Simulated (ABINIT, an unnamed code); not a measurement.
# CsBr (Pm-3m): G0W0 on several meshes in ABINIT, part 2 of 2

Wanted: mesh dependence of G0W0 for CsBr (Pm-3m).

ABINIT 10.8.3.22 (patched build); PBE and many-body steps on it, plane waves. Known limits of the many-body steps: not at the basis limit; no spin-orbit coupling; coarse k mesh.

So far. Step 4 (2×2×2): The gap on the mesh goes from 4.53 eV to 6.27 eV, a correction of +1.74 eV. Step 5 (Empty states on the mesh, 4×4×4 mesh, 66 bands): On this mesh the gap is 4.527 eV.

The database entry behind the starting cell differs from later determinations by our own check (0.1 to 0.3 % short, probably kX units), so it need not match the best structure at ambient conditions.

## (6) Screening, 4×4×4 mesh, 60 bands, screening to 114.3 eV

This step: RPA screening on PBE, plane waves, norm-conserving pseudopotentials.

run.abi reads:

```
acell 3*1.0 Angstrom
rprim 
  4.286000000000 0.000000000000 0.000000000000
  0.000000000000 4.286000000000 0.000000000000
  0.000000000000 0.000000000000 4.286000000000
ntypat 2
znucl 55 35
natom 2
typat 1 2
xred 
  0.000000000000 0.000000000000 0.000000000000
  0.500000000000 0.500000000000 0.500000000000
pp_dirpath "pseudos"
pseudos "Cs.upf, Br.upf"
ecut 19
ngkpt 4 4 4
nshiftk 1
shiftk 0 0 0
kptopt 1
chksymbreak 0
istwfk *1
occopt 1
irdwfk 1
optdriver 3
nband 60
ecuteps 4.2
inclvkb 2
awtr 1
symchi 1
indata_prefix "in"
outdata_prefix "out"
tmpdata_prefix "tmp"
```

The run is started by

```
$ abinit run.abi > log
```

Numbers of over 12 decimals in the logs are rounded to 6 here.

The program printed:

```text
.Version 10.8.3.22 of ABINIT. v10.8.2 released Aug 2026.

 Symmetries : space group Pm -3 m (#221); Bravais cP (primitive cubic)
[... echo of the input left out ...]
== DATASET  1 ==================================================================
-   mpi_nproc: 1, omp_nthreads: -1 (-1 if OMP is not activated)

--- !DatasetInfo
iteration_state: {dtset: 1, }
dimensions: {natom: 2, nkpt: 10, mband: 60, nsppol: 1, nspinor: 1, nspden: 1, mpw: 2176, }
cutoff_energies: {ecut:  19.0, pawecutdg:  -1.0, }
electrons: {nelect:   1.60000000E+01, charge:   0.00000000E+00, occopt:   1.00000000E+00, tsmear:   1.00000000E-02, }

 SCREENING: Calculation of the susceptibility and dielectric matrices

 Based on a program developped by R.W. Godby, V. Olevano, G. Onida, and L. Reining.
 Incorporated in ABINIT by V. Olevano, G.-M. Rignanese, and M. Torrent.
.Using double precision arithmetic ; gwpc =  8

[... cell and pseudopotentials left out ...]
--------------------------------------------------------------------------------

 ==== K-mesh for the wavefunctions ====
 Number of points in the irreducible wedge :    10
[... list of points left out ...]
 Together with 48 symmetry operations and time-reversal symmetry
 yields    64 points in the full Brillouin Zone.

 ==== Q-mesh for the screening function ====
 Number of points in the irreducible wedge :    10
[... list of points left out ...]
 Together with 48 symmetry operations and time-reversal symmetry
 yields    64 points in the full Brillouin Zone.

 setmesh: FFT mesh size selected  =    24x   24x   24
          total number of points  =        13824

 vcoul_init : cutoff-mode = AUXILIARY_FUNCTION
 q-points for optical limit:   1
     1)      0.000010    0.000020    0.000030

- screening: taking advantage of time-reversal symmetry
- Maximum band index for partially occupied states nbvw = 8
- Remaining bands to be divided among processors   nbcw = 52
- Number of bands treated by each node ~52

 Number of electrons calculated from density =   16.0000; Expected =   16.0000
 average of density, n =  0.030114
 r_s =    1.9940
 omega_plasma =   16.7394 [eV]

 calculating chi0 at frequencies [eV] :
  1    0.000000E+00    0.000000E+00
  2    0.000000E+00    1.673937E+01

--------------------------------------------------------------------------------
  q-point number  1        q = ( 0.000000, 0.000000, 0.000000) [r.l.u.]
--------------------------------------------------------------------------------
[... chi0 elements left out ...]
 For q-point:  0.000010 0.000020 0.000030
  dielectric constant =   2.8514
  dielectric constant without local fields =   3.4004

  Average fulfillment of the sum rule on Im[epsilon] for q-point    1 :     71.02  [%]
[... wings left out ...]
  q-point number  2        q = ( 0.250000, 0.000000, 0.000000) [r.l.u.]
--------------------------------------------------------------------------------
[... chi0 elements left out ...]
  Average fulfillment of the sum rule on Im[epsilon] for q-point    2 :     91.67  [%]

 [... 8 further q-points ...]
```

This step gave:

| Property | Result |
| --- | --- |
| ε∞ with local fields, on this mesh, along the program's q direction | 2.851 |
| the same without local fields | 3.400 |
| plasma frequency | 16.74 eV |
| plane waves in the screening matrix | 203 |

## (7) 4×4×4

This step: G0W0 on PBE, plane waves, norm-conserving pseudopotentials.

run.abi: that of step 6 with these lines changed.

```diff
@@ -23,8 +23,15 @@
 irdwfk 1
-optdriver 3
+optdriver 4
 nband 60
+gwcalctyp 0
+ecutsigx 19
+symsigma 1
+nkptgw 1
+kptgw 
+  0.0000000000 0.0000000000 0.0000000000
+bdgw 
+  6 11
 ecuteps 4.2
-inclvkb 2
-awtr 1
-symchi 1
+irdscr 1
+ppmodel 1
 indata_prefix "in"
```

The run is started by

```
$ abinit run.abi > log
```

The program printed:

```text
.Version 10.8.3.22 of ABINIT. v10.8.2 released Aug 2026.

 Symmetries : space group Pm -3 m (#221); Bravais cP (primitive cubic)
[... echo of the input left out ...]
== DATASET  1 ==================================================================
-   mpi_nproc: 1, omp_nthreads: -1 (-1 if OMP is not activated)

--- !DatasetInfo
iteration_state: {dtset: 1, }
dimensions: {natom: 2, nkpt: 10, mband: 60, nsppol: 1, nspinor: 1, nspden: 1, mpw: 2176, }
cutoff_energies: {ecut:  19.0, pawecutdg:  -1.0, }
electrons: {nelect:   1.60000000E+01, charge:   0.00000000E+00, occopt:   1.00000000E+00, tsmear:   1.00000000E-02, }

 SIGMA: Calculation of the GW corrections

 Based on a program developped by R.W. Godby, V. Olevano, G. Onida, and L. Reining.
 Incorporated in ABINIT by V. Olevano, G.-M. Rignanese, and M. Torrent.
.Using double precision arithmetic ; gwpc =  8

[... cell and pseudopotentials left out ...]
--------------------------------------------------------------------------------

 ==== K-mesh for the wavefunctions ====
 Number of points in the irreducible wedge :    10
[... list of points left out ...]
 Together with 48 symmetry operations and time-reversal symmetry
 yields    64 points in the full Brillouin Zone.

 ==== Q-mesh for screening function ====
 Number of points in the irreducible wedge :    10
[... list of points left out ...]
 Together with 48 symmetry operations and time-reversal symmetry
 yields    64 points in the full Brillouin Zone.

 vcoul_init : cutoff-mode = AUXILIARY_FUNCTION
 q-points for optical limit:   1
     1)      0.000010    0.000020    0.000030
 setmesh: FFT mesh size selected  =    32x   32x   32
          total number of points  =        32768

 Number of electrons calculated from density =   16.0000; Expected =   16.0000
[...]
number of k-points in BZ                           64
 number of q-points in BZ                           64
 number of frequencies for dSigma/dE                 9
 frequency step for dSigma/dE [eV]                0.25
 number of omega for Sigma on real axis              0
 max omega for Sigma on real axis  [eV]           0.00
 zcut for avoiding poles [eV]                     0.10

 EPSILON^-1 parameters (SCR file):
 dimension of the eps^-1 matrix on file            203
 dimension of the eps^-1 matrix used               203
 number of plane-waves for wavefunctions          2103
 number of bands                                    60
 number of q-points in IBZ                          10
 number of frequencies                               2
 number of real frequencies                          1
 number of imag frequencies                          1

 matrix elements of self-energy operator (all in [eV])

 Perturbative Calculation

--- !SelfEnergy_ee
iteration_state: {dtset: 1, }
kpoint     : [   0.000,    0.000,    0.000, ]
spin       : 1
KS_gap     :    4.527
QP_gap     :    6.441
Delta_QP_KS:    1.914
data: !SigmaeeData |
     Band     E0 <VxcDFT>   SigX SigC(E0)      Z dSigC/dE  Sig(E)    E-E0       E
        6   1.366 -12.769 -16.508   2.318   0.808  -0.237 -13.917  -1.148   0.218
        7   1.366 -12.769 -16.508   2.318   0.808  -0.237 -13.917  -1.148   0.218
        8   1.366 -12.769 -16.508   2.318   0.808  -0.237 -13.917  -1.148   0.218
        9   5.892  -7.273  -3.414  -2.966   0.858  -0.166  -6.507   0.767   6.659
       10   6.295  -7.323  -3.444  -2.873   0.854  -0.172  -6.464   0.859   7.154
       11   6.295  -7.323  -3.444  -2.873   0.854  -0.172  -6.464   0.859   7.154

== END DATASET(S) ==============================================================
================================================================================

 -outvars: echo values of variables after computation  --------
           etotal      0.0000000000E+00
            nband          60
             nkpt          10
          spgroup         221
 [... the other variables as echoed above ...]

 Calculation completed.
```

This step gave:

```yaml
g0w0_gap_on_the_points_computed: 6.441 eV
starting_gap_on_the_mesh: 4.527 eV
k_of_the_valence_top: 0, 0, 0
k_of_the_conduction_bottom: 0, 0, 0
z_at_the_valence_top: 0.808
z_at_the_conduction_bottom: 0.858
least_direct_g0w0_gap_on_the_computed_points: 6.441 eV
```

Against G0W0 in ABINIT (2×2×2 mesh, 60 bands, screening to 114.3 eV, Godby-Needs plasmon pole), the gap moves by +0.175 eV.

## (8) The runs together

```
  run   mesh  bands  screening cutoff (eV)  DFT gap (eV)  gap on the mesh (eV)  direct (eV)  ε∞ used
2×2×2  2×2×2     60                  114.3         4.527                 6.266        6.266     3.38
4×4×4  4×4×4     60                  114.3         4.527                 6.441        6.441     2.85
```

## (9) Summary of results

```
2×2×2        : 6.266 eV
4×4×4        : 6.441 eV
known limits : not at the basis limit; no spin-orbit coupling; coarse k mesh
```

4×4×4: +0.175 eV against 2×2×2. Bands and cutoff are finite, so the gap is not at the basis limit. The miss can reach some tenths of an eV and take either sign; the mesh is an error of its own. In the G0W0 runs levels were corrected at 1 k point alone, so a gap called «on the mesh» is the least over those, and an edge elsewhere would be missed. The 2×2×2 mesh is coarse for this cell, which bears on the long-range parts of exchange and screening. The many-body steps are scalar-relativistic: spin-orbit coupling is not in them.

[Paths, hosts, dates, memory and timing lines, banners, echoed tables and standing remarks are left out of the program output.]

[Logs are printed without paths, hosts, clocks, repeated set-up lines and the standing remarks that a program may print on its own settings, such as how far it seeks lower states.]

[Runs of the session that timed out or met a known fault of the program may be left out.]

[Hosts, paths, dates, database ids (printed as entryN), source tags and the programs' standing remarks are cut or masked in the printed files.]

[G0W0 gaps are taken among the corrected bands and points alone; a level outside them can change the order at an edge.]

[Where the unnamed code stands beside ABINIT at settings called matched, ABINIT's density can come from a denser mesh and the files from another edition; pairs whose starting gaps differed by over 0.03 eV were left out, so agreement reads better than it is.]
